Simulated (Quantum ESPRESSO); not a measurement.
# Angle-resolved view of monolayer InCl, part 6 of 7

Aim: the bands that angle-resolved photoemission would see on monolayer InCl, and the vacuum level.

Quantum ESPRESSO 7.5; DFT, PBEsol, plane waves, ultrasoft GBRV pseudopotentials, scalar-relativistic (the session's first sound run).

So far. Step 2 (The crystal that the slab is cut from): At this level the gap is 1.39 eV on the k-mesh of the self-consistent run, which can miss the band edges.

## 7. Bands by layer (continued)

Peaks of A(k,E) at the labelled points: for each region the eleven nearest the zero at most, each over 6 % of that point's highest, and the highest may be left out; weight and spread sum the levels within three half widths or 0.3 eV, so near peaks share levels. Peaks of the spectral function, the first 40 of 68 rows:

| point | weight on | E (eV) | A (1/eV) | weight near the peak | rms spread of levels (eV) |
| --- | --- | --- | --- | --- | --- |
| X | total | -5.12 | 3.22 | 2 | 0 |
| X | total | -2.34 | 4.973 | 4 | 0.108 |
| X | total | -0.02 | 3.258 | 2 | 0 |
| X | total | 2.84 | 3.272 | 2 | 0 |
| X | total | 4.84 | 3.873 | 4 | 0.211 |
| X | top | -5.12 | 1.113 | 0.692 | 0 |
| X | top | -2.3 | 1.52 | 1.214 | 0.108 |
| X | top | -0.02 | 1.281 | 0.789 | 0 |
| X | top | 2.84 | 1.41 | 0.865 | 0 |
| X | top | 4.84 | 1.511 | 1.604 | 0.21 |
| X | middle | -5.12 | 0.994 | 0.616 | 0 |
| X | middle | -2.38 | 1.961 | 1.571 | 0.108 |
| X | middle | -0.02 | 0.694 | 0.422 | 0 |
| X | middle | 2.84 | 0.449 | 0.27 | 0 |
| X | middle | 4.84 | 0.812 | 0.772 | 0.209 |
| Γ | total | -4.44 | 1.755 | 1 | 0 |
| Γ | total | -3.04 | 3.874 | 4 | 0.279 |
| Γ | total | -2.6 | 2.799 | 5 | 0.404 |
| Γ | total | -2.14 | 3.591 | 3 | 0.218 |
| Γ | total | -0.18 | 1.682 | 1 | 0 |
| Γ | total | 2.88 | 1.736 | 1 | 0 |
| Γ | total | 3.74 | 1.773 | 1 | 0 |
| Γ | top | -4.44 | 0.556 | 0.316 | 0 |
| Γ | top | -3.04 | 1.226 | 1.336 | 0.289 |
| Γ | top | -2.6 | 1.095 | 1.761 | 0.391 |
| Γ | top | -2.14 | 1.272 | 1.143 | 0.225 |
| Γ | top | -0.18 | 0.641 | 0.384 | 0 |
| Γ | top | 2.88 | 0.688 | 0.402 | 0 |
| Γ | top | 3.74 | 0.661 | 0.379 | 0 |
| Γ | middle | -4.44 | 0.642 | 0.367 | 0 |
| Γ | middle | -3.06 | 1.422 | 1.327 | 0.227 |
| Γ | middle | -2.14 | 1.045 | 0.715 | 0.172 |
| Γ | middle | -0.18 | 0.395 | 0.233 | 0 |
| Γ | middle | 2.88 | 0.32 | 0.184 | 0 |
| Γ | middle | 3.74 | 0.321 | 0.182 | 0 |
| Y | total | -5.08 | 3.228 | 2 | 0 |
| Y | total | -2.36 | 5.521 | 4 | 0.081 |
| Y | total | 0 | 3.263 | 2 | 0 |
| Y | total | 2.74 | 3.267 | 2 | 0 |
| Y | total | 5 | 4.84 | 4 | 0.117 |

States with weight above 0.08 nearest the zero at X of the zone, within the window kept, -5.2 to 5.0 eV (levels that the program groups as degenerate share a row):

| E (eV) | weight, total | weight, top | weight, middle |
| --- | --- | --- | --- |
| -5.13 | 2.00 | 0.69 | 0.62 |
| -2.44 | 2.00 | 0.58 | 0.84 |
| -2.23 | 2.00 | 0.64 | 0.73 |
| -0.01 | 2.00 | 0.79 | 0.42 |
| 2.84 | 2.00 | 0.86 | 0.27 |
| 4.82 | 2.00 | 0.77 | 0.44 |

States with weight above 0.08 nearest the zero at Γ of the zone, within the window kept, -5.2 to 5.0 eV (levels that the program groups as degenerate share a row):

| E (eV) | weight, total | weight, top | weight, middle |
| --- | --- | --- | --- |
| -4.45 | 1.00 | 0.32 | 0.37 |
| -3.38 | 1.00 | 0.28 | 0.45 |
| -3.09 | 1.00 | 0.31 | 0.38 |
| -2.99 | 1.00 | 0.31 | 0.38 |
| -2.60 | 1.00 | 0.44 | 0.12 |
| -2.17 | 1.00 | 0.35 | 0.30 |
| -2.10 | 1.00 | 0.35 | 0.30 |
| -0.18 | 1.00 | 0.38 | 0.23 |
| 2.87 | 1.00 | 0.40 | 0.18 |
| 3.73 | 1.00 | 0.38 | 0.18 |

States with weight above 0.08 nearest the zero at Y of the zone, within the window kept, -5.2 to 5.0 eV (levels that the program groups as degenerate share a row):

| E (eV) | weight, total | weight, top | weight, middle |
| --- | --- | --- | --- |
| -5.08 | 2.00 | 0.69 | 0.62 |
| -2.44 | 2.00 | 0.58 | 0.85 |
| -2.28 | 2.00 | 0.64 | 0.73 |
| 0.00 | 2.00 | 0.79 | 0.42 |
| 2.73 | 2.00 | 0.87 | 0.27 |
| 4.85 | 2.00 | 0.77 | 0.44 |

States with weight above 0.08 nearest the zero at S of the zone, within the window kept, -5.2 to 5.0 eV (levels that the program groups as degenerate share a row):

| E (eV) | weight, total | weight, top | weight, middle |
| --- | --- | --- | --- |
| -4.17 | 2.00 | 0.62 | 0.77 |
| -3.48 | 2.00 | 0.59 | 0.82 |
| -2.89 | 2.00 | 0.75 | 0.51 |
| -1.00 | 2.00 | 0.82 | 0.36 |
| 4.30 | 2.00 | 0.83 | 0.34 |
| 4.59 | 2.00 | 0.86 | 0.27 |
| 4.90 | 2.00 | 0.77 | 0.47 |

## 8. With spin–orbit coupling: self-consistent run

This step: DFT, PBEsol, plane waves, norm-conserving PseudoDojo pseudopotentials, with spin-orbit coupling (Quantum ESPRESSO 7.5).

Spin–orbit coupling splits and shifts levels of heavy atoms, so the bands are solved again with spinors.

File scf.in:

```
&control
  calculation = 'scf'
  prefix = 'pes'
  outdir = './tmp'
  pseudo_dir = './pp'
  tprnfor = .true.
/
&system
  ibrav = 0
  nat = 4
  ntyp = 2
  ecutwfc = 70.0
  ecutrho = 280.0
  occupations = 'smearing'
  nbnd = 56
  smearing = 'fd'
  degauss = 0.00147
  noncolin = .true.
  lspinorb = .true.
/
&electrons
  conv_thr = 4e-09
  mixing_beta = 0.3
  electron_maxstep = 120
  mixing_mode = 'local-TF'
/
ATOMIC_SPECIES
In 114.8180 In.upf
Cl 35.4500 Cl.upf
CELL_PARAMETERS angstrom
 4.180565470 0.000000000 0.000000000
 0.000000000 4.111045920 0.000000000
 0.000000000 0.000000000 18.393075700
ATOMIC_POSITIONS crystal
In 0.760806440 0.000000000 0.597089190
Cl 0.255193560 0.500000000 0.555755080
Cl 0.755193560 0.000000000 0.444244920
In 0.260806440 0.500000000 0.402910810
K_POINTS automatic
6 6 1 0 0 0
```

The run is started by

```sh
$ OMP_NUM_THREADS=1 mpirun -n 8 pw.x -nk 4 -in scf.in > scf.out
```

What it wrote:

```text
[banner, memory and clock lines left out]
Program PWSCF v.7.5 starts

          URL

     Message from routine setup:
     using ibrav=0 with symmetry is DISCOURAGED, use correct ibrav instead

     bravais-lattice index     =            0
     lattice parameter (alat)  =       7.9001  a.u.
     unit-cell volume          =    2133.2331 (a.u.)^3
     number of atoms/cell      =            4
     number of atomic types    =            2
     number of electrons       =        40.00
     number of Kohn-Sham states=           56
     kinetic-energy cutoff     =      70.0000  Ry
     charge density cutoff     =     280.0000  Ry
     scf convergence threshold =      4.0E-09
     mixing beta               =       0.3000
     number of iterations used =            8  local-TF  mixing
     Exchange-correlation= PBESOL
                           (   1   4  10   8   0   0   0)
     Non magnetic calculation with spin-orbit

     celldm(1)=   7.900124  celldm(2)=   0.000000  celldm(3)=   0.000000
     celldm(4)=   0.000000  celldm(5)=   0.000000  celldm(6)=   0.000000

     crystal axes: (cart. coord. in units of alat)
               a(1) = (   1.000000   0.000000   0.000000 )
               a(2) = (   0.000000   0.983371   0.000000 )
               a(3) = (   0.000000   0.000000   4.399662 )

     reciprocal axes: (cart. coord. in units 2 pi/alat)
               b(1) = (  1.000000  0.000000  0.000000 )
               b(2) = (  0.000000  1.016910  0.000000 )
               b(3) = (  0.000000  0.000000  0.227290 )

     PseudoPot. # 1 for In read from file:
     ./pp/In.upf
     Pseudo is Norm-conserving + core correction, Zval = 13.0
     Generated using ONCVPSP code by D. R. Hamann
     Using radial grid of 1986 points, 10 beta functions with:
                l(1) =   0
                l(2) =   0
                l(3) =   1
                l(4) =   1
                l(5) =   1
                l(6) =   1
                l(7) =   2
                l(8) =   2
                l(9) =   2
               l(10) =   2

     PseudoPot. # 2 for Cl read from file:
     ./pp/Cl.upf
     Pseudo is Norm-conserving + core correction, Zval =  7.0
     Generated using ONCVPSP code by D. R. Hamann
     Using radial grid of 1028 points, 10 beta functions with:
                l(1) =   0
                l(2) =   0
                l(3) =   1
                l(4) =   1
                l(5) =   1
                l(6) =   1
                l(7) =   2
                l(8) =   2
                l(9) =   2
               l(10) =   2

     atomic species   valence    mass     pseudopotential
     In               13.00   114.81800     In( 1.00)
     Cl                7.00    35.45000     Cl( 1.00)

      4 Sym. Ops. (no inversion) found ( 2 have fractional translation)

   Cartesian axes

     site n.     atom                  positions (alat units)
         1        In     tau(   1) = (   0.7608064   0.0000000   2.6269907  )
         2        Cl     tau(   2) = (   0.2551936   0.4916854   2.4451346  )
         3        Cl     tau(   3) = (   0.7551936   0.0000000   1.9545276  )
         4        In     tau(   4) = (   0.2608064   0.4916854   1.7726714  )

     number of k points=    16  Fermi-Dirac smearing, width (Ry)=  0.0015
                       cart. coord. in units 2pi/alat
        k(    1) = (   0.0000000   0.0000000   0.0000000), wk =   0.0277778
        k(    2) = (   0.0000000   0.1694851   0.0000000), wk =   0.0555556
        k(    3) = (   0.0000000   0.3389701   0.0000000), wk =   0.0555556
        k(    4) = (   0.0000000  -0.5084552   0.0000000), wk =   0.0277778
        k(    5) = (   0.1666667   0.0000000   0.0000000), wk =   0.0555556
        k(    6) = (   0.1666667   0.1694851   0.0000000), wk =   0.1111111
        k(    7) = (   0.1666667   0.3389701   0.0000000), wk =   0.1111111
        k(    8) = (   0.1666667  -0.5084552   0.0000000), wk =   0.0555556
        k(    9) = (   0.3333333   0.0000000   0.0000000), wk =   0.0555556
        k(   10) = (   0.3333333   0.1694851   0.0000000), wk =   0.1111111
        k(   11) = (   0.3333333   0.3389701   0.0000000), wk =   0.1111111
        k(   12) = (   0.3333333  -0.5084552   0.0000000), wk =   0.0555556
        k(   13) = (  -0.5000000   0.0000000   0.0000000), wk =   0.0277778
        k(   14) = (  -0.5000000   0.1694851   0.0000000), wk =   0.0555556
        k(   15) = (  -0.5000000   0.3389701   0.0000000), wk =   0.0555556
        k(   16) = (  -0.5000000  -0.5084552   0.0000000), wk =   0.0277778

     Dense  grid:   168799 G-vectors     FFT dimensions: (  48,  48, 192)

     Initial potential from superposition of free atoms

     starting charge      39.9929, renormalised to      40.0000

     negative rho (up, down):  4.323E-05 0.000E+00
     Starting wfcs are   52 randomized atomic wfcs +    4 random wfcs

     per-process dynamical memory:   198.7 Mb

     Self-consistent Calculation

     iteration #  1     ecut=    70.00 Ry     beta= 0.30
     Davidson diagonalization with overlap
     ethr =  1.00E-02,  avg # of iterations =  5.8

     Threshold (ethr) on eigenvalues was too large:
     Diagonalizing with lowered threshold

     Davidson diagonalization with overlap
     ethr =  2.90E-04,  avg # of iterations =  4.8

     total energy              =    -330.72038834 Ry
     estimated scf accuracy    <       0.11320859 Ry

     iteration #  2     ecut=    70.00 Ry     beta= 0.30
     Davidson diagonalization with overlap
     ethr =  2.83E-04,  avg # of iterations =  1.2

     total energy              =    -330.69133852 Ry
     estimated scf accuracy    <       0.06947018 Ry

     iteration #  3     ecut=    70.00 Ry     beta= 0.30
     Davidson diagonalization with overlap
     ethr =  1.74E-04,  avg # of iterations =  4.2

     total energy              =    -330.70079155 Ry
     estimated scf accuracy    <       0.00692123 Ry

     iteration #  4     ecut=    70.00 Ry     beta= 0.30
     Davidson diagonalization with overlap
     ethr =  1.73E-05,  avg # of iterations =  9.3

     total energy              =    -330.70097602 Ry
     estimated scf accuracy    <       0.00199930 Ry

     iteration #  5     ecut=    70.00 Ry     beta= 0.30
     Davidson diagonalization with overlap
     ethr =  5.00E-06,  avg # of iterations =  3.6

     total energy              =    -330.70092101 Ry
     estimated scf accuracy    <       0.00138592 Ry

     iteration #  6     ecut=    70.00 Ry     beta= 0.30
     Davidson diagonalization with overlap
     ethr =  3.46E-06,  avg # of iterations =  7.3

     total energy              =    -330.70059651 Ry
     estimated scf accuracy    <       0.00087086 Ry

     iteration #  7     ecut=    70.00 Ry     beta= 0.30
     Davidson diagonalization with overlap
     ethr =  2.18E-06,  avg # of iterations =  7.6

     negative rho (up, down):  3.887E-05 0.000E+00

     total energy              =    -330.70071026 Ry
     estimated scf accuracy    <       0.00025011 Ry

     iteration #  8     ecut=    70.00 Ry     beta= 0.30
     Davidson diagonalization with overlap
     ethr =  6.25E-07,  avg # of iterations =  5.3

     negative rho (up, down):  6.424E-04 0.000E+00

     total energy              =    -330.70076304 Ry
     estimated scf accuracy    <       0.00007057 Ry

     iteration #  9     ecut=    70.00 Ry     beta= 0.30
     Davidson diagonalization with overlap
     ethr =  1.76E-07,  avg # of iterations =  6.1

     negative rho (up, down):  1.984E-07 0.000E+00

     total energy              =    -330.70079520 Ry
     estimated scf accuracy    <       0.00004541 Ry

     iteration # 10     ecut=    70.00 Ry     beta= 0.30
     Davidson diagonalization with overlap
     ethr =  1.14E-07,  avg # of iterations =  7.4

     negative rho (up, down):  5.136E-05 0.000E+00

     total energy              =    -330.70080962 Ry
     estimated scf accuracy    <       0.00000704 Ry

     iteration # 11     ecut=    70.00 Ry     beta= 0.30
     Davidson diagonalization with overlap
     ethr =  1.76E-08,  avg # of iterations =  5.6

     negative rho (up, down):  3.566E-06 0.000E+00

     total energy              =    -330.70081088 Ry
     estimated scf accuracy    <       0.00000152 Ry

     iteration # 12     ecut=    70.00 Ry     beta= 0.30
     Davidson diagonalization with overlap
     ethr =  3.80E-09,  avg # of iterations =  5.9

     negative rho (up, down):  1.144E-05 0.000E+00

     total energy              =    -330.70081104 Ry
     estimated scf accuracy    <       0.00000017 Ry

     iteration # 13     ecut=    70.00 Ry     beta= 0.30
     Davidson diagonalization with overlap
     ethr =  4.33E-10,  avg # of iterations =  2.0

     negative rho (up, down):  7.269E-06 0.000E+00

     total energy              =    -330.70081113 Ry
     estimated scf accuracy    <       0.00000010 Ry

     iteration # 14     ecut=    70.00 Ry     beta= 0.30
     Davidson diagonalization with overlap
     ethr =  2.51E-10,  avg # of iterations =  2.1

     negative rho (up, down):  1.080E-06 0.000E+00

     total energy              =    -330.70081113 Ry
     estimated scf accuracy    <          8.9E-09 Ry

     iteration # 15     ecut=    70.00 Ry     beta= 0.30
     Davidson diagonalization with overlap
     ethr =  2.22E-11,  avg # of iterations =  4.2

     End of self-consistent calculation

          k = 0.0000 0.0000 0.0000 ( 21165 PWs)   bands (ev):

   -16.3424 -16.3424 -15.9349 -15.9349 -15.0362 -15.0362 -15.0336 -15.0336
   -15.0308 -15.0308 -14.9001 -14.9001 -14.1883 -14.1883 -14.1867 -14.1867
   -14.1835 -14.1835 -14.1597 -14.1597 -14.1463 -14.1463 -14.0316 -14.0316
    -6.0368  -6.0368  -4.9641  -4.9641  -4.6871  -4.6871  -4.5507  -4.5507
    -4.1785  -4.1785  -3.7773  -3.7773  -3.6604  -3.6604  -1.7621  -1.7621
     1.2733   1.2733   2.1408   2.1408   3.7297   3.7297   4.0875   4.0875
     4.2990   4.2990   4.4541   4.4541   4.8208   4.8208   5.1325   5.1325

          k = 0.0000 0.1695 0.0000 ( 21123 PWs)   bands (ev):

   -16.2834 -16.2832 -15.9267 -15.9263 -15.0356 -15.0356 -15.0313 -15.0312
   -15.0283 -15.0283 -14.9086 -14.9078 -14.1873 -14.1860 -14.1845 -14.1841
   -14.1791 -14.1784 -14.1623 -14.1622 -14.1477 -14.1475 -14.0443 -14.0440
    -6.3085  -6.3075  -5.3072  -5.3069  -4.6257  -4.6243  -4.5492  -4.5418
    -4.3282  -4.3210  -3.7179  -3.7142  -2.7759  -2.7728  -1.7938  -1.7934
     1.5509   1.5511   2.2534   2.2542   3.2549   3.2661   3.6718   3.6897
     4.0265   4.0393   4.1454   4.1714   4.3668   4.3677   4.9523   4.9948

          k = 0.0000 0.3390 0.0000 ( 21111 PWs)   bands (ev):

   -16.1404 -16.1403 -15.9299 -15.9294 -15.0353 -15.0347 -15.0309 -15.0308
   -15.0111 -15.0108 -14.9348 -14.9342 -14.1878 -14.1865 -14.1827 -14.1818
[...]
k = 0.0000-0.5085 0.0000 ( 21088 PWs)   bands (ev):

[...]
k = 0.1667 0.0000 0.0000 ( 21149 PWs)   bands (ev):

[...]
k = 0.1667 0.1695 0.0000 ( 21110 PWs)   bands (ev):

[...]
k = 0.1667 0.3390 0.0000 ( 21109 PWs)   bands (ev):

[...]
k = 0.1667-0.5085 0.0000 ( 21112 PWs)   bands (ev):

[...]
k = 0.3333 0.0000 0.0000 ( 21067 PWs)   bands (ev):

[...]
k = 0.3333 0.1695 0.0000 ( 21105 PWs)   bands (ev):

[...]
k = 0.3333 0.3390 0.0000 ( 21085 PWs)   bands (ev):

[...]
k = 0.3333-0.5085 0.0000 ( 21094 PWs)   bands (ev):

[...]
k =-0.5000 0.0000 0.0000 ( 21082 PWs)   bands (ev):

[...]
k =-0.5000 0.1695 0.0000 ( 21068 PWs)   bands (ev):

[...]
k =-0.5000 0.3390 0.0000 ( 21022 PWs)   bands (ev):

[...]
3.7655   3.7655   4.0114   4.0114   6.1106   6.1107   6.1179   6.1180

          k =-0.5000-0.5085 0.0000 ( 21016 PWs)   bands (ev):

   -16.0509 -16.0509 -16.0502 -16.0502 -15.0258 -15.0258 -15.0247 -15.0247
   -14.8956 -14.8956 -14.8928 -14.8928 -14.1768 -14.1768 -14.1752 -14.1752
   -14.1493 -14.1493 -14.1482 -14.1482 -14.0124 -14.0124 -14.0108 -14.0108
    -5.7588  -5.7588  -5.7581  -5.7581  -5.0681  -5.0681  -5.0680  -5.0680
    -4.4779  -4.4779  -4.4746  -4.4746  -2.5799  -2.5799  -2.5781  -2.5781
     2.6523   2.6523   2.6568   2.6568   2.9926   2.9926   3.0037   3.0037
     3.3395   3.3395   3.3537   3.3537   6.7252   6.7253   6.7258   6.7258

     the Fermi energy is    -0.4080 ev

!    total energy              =    -330.70081112 Ry
     estimated scf accuracy    <          2.8E-09 Ry
     smearing contrib. (-TS)   =       0.00000000 Ry
     internal energy E=F+TS    =    -330.70081112 Ry

     The total energy is F=E-TS. E is the sum of the following terms:
     one-electron contribution =   -1011.43673831 Ry
     hartree contribution      =     521.03892711 Ry
     xc contribution           =     -96.84059131 Ry
     ewald contribution        =     256.53759139 Ry

     convergence has been achieved in  15 iterations

     Forces acting on atoms (cartesian axes, Ry/au):

     atom    1 type  1   force =    -0.00053856   -0.00000000    0.00279230
     atom    2 type  2   force =     0.00053856    0.00000000    0.00106801
     atom    3 type  2   force =     0.00053856    0.00000000   -0.00106801
     atom    4 type  1   force =    -0.00053856    0.00000000   -0.00279230

     Total force =     0.004363     Total SCF correction =     0.000102

     XML data file, charge density, pseudopotentials, collected wavefunctions

                                        0.00s GPU  (     386 calls)
```

Wall time 2.5 min (8 MPI ranks of Arm Neoverse V2, shared host).

This step gave:

```
free energy       : -4499.4138 eV
Fermi energy      : -0.4080 eV
gap on the k-mesh : 2.709 eV
```

## 9. With spin–orbit coupling: planar potential

pp.x writes the bare plus Hartree potential and average.x takes its planar mean, whose flat part in the vacuum is the vacuum level.

File pp.in:

```
&inputpp
  prefix = 'pes'
  outdir = './tmp'
  filplot = 'v.dat'
  plot_num = 11
/
```

File average.in:

```
1
v.dat
1.0
400
3
3.779
```

The run is started by

```sh
$ OMP_NUM_THREADS=1 pp.x -in pp.in > pp.out
$ OMP_NUM_THREADS=1 average.x < average.in > average.out
```

What it wrote:

```text
[banner, memory and clock lines left out]
Program POST-PROC v.7.5 starts

          URL

     ./tmp/pes.save/

     IMPORTANT: XC functional enforced from input :
     Exchange-correlation= PBESOL
                           (   1   4  10   8   0   0   0)
     Any further DFT definition will be discarded
     Please, verify this is what you really want

     G-vector sticks info

     Calling punch_plot, plot_num =  11
     Writing data to file  v.dat
     Message from routine chdens:
     namelist plot not found or invalid, exiting
```

Wall time 1.7 s (1 MPI rank).

This step gave:

| Property | Result |
| --- | --- |
| upper vacuum level less the lowest empty level (Kohn–Sham affinity) | 2.601 eV |

From the valence-band maximum. The planar mean, electrostatic potential by z:

| z (Å) | planar mean, electrostatic potential (eV) |
| --- | --- |
| 0.0 | 5.20 |
| 0.5 | 5.20 |
| 1.0 | 5.20 |
| 1.5 | 5.20 |
| 2.0 | 5.20 |
| 2.5 | 5.20 |
| 3.0 | 5.20 |
| 3.5 | 5.20 |
| 4.0 | 5.20 |
| 4.5 | 5.19 |
| 5.0 | 5.15 |
| 5.5 | 5.00 |
| 6.0 | 4.46 |
| 6.5 | 2.53 |
| 7.0 | -3.46 |
| 7.5 | -8.98 |
| 8.0 | -9.31 |
| 8.5 | -3.07 |
| 9.0 | 3.45 |
| 9.5 | 2.74 |
| 10.0 | -5.05 |
| 10.5 | -9.51 |
| 11.0 | -8.42 |
| 11.5 | -1.81 |
| 12.0 | 3.19 |
| 12.5 | 4.64 |
| 13.0 | 5.05 |
| 13.5 | 5.16 |
| 14.0 | 5.19 |
| 14.5 | 5.20 |
| 15.0 | 5.20 |
| 15.5 | 5.20 |
| 16.0 | 5.20 |
| 16.5 | 5.20 |
| 17.0 | 5.20 |
| 17.5 | 5.20 |
| 18.0 | 5.20 |

[end of part 6 of 7]

[Logs are printed without paths, hosts, clocks, repeated set-up lines and the standing remarks that a program may print on its own settings, such as how far it seeks lower states.]

[Hosts, paths, dates, database ids (printed as entryN), source tags and the programs' standing remarks are cut or masked in the printed files.]

[Maps of the electrostatic potential energy from the unnamed code leave out the sawtooth potential of an applied field or a dipole correction, so their vacuum need not be flat; work functions include it.]
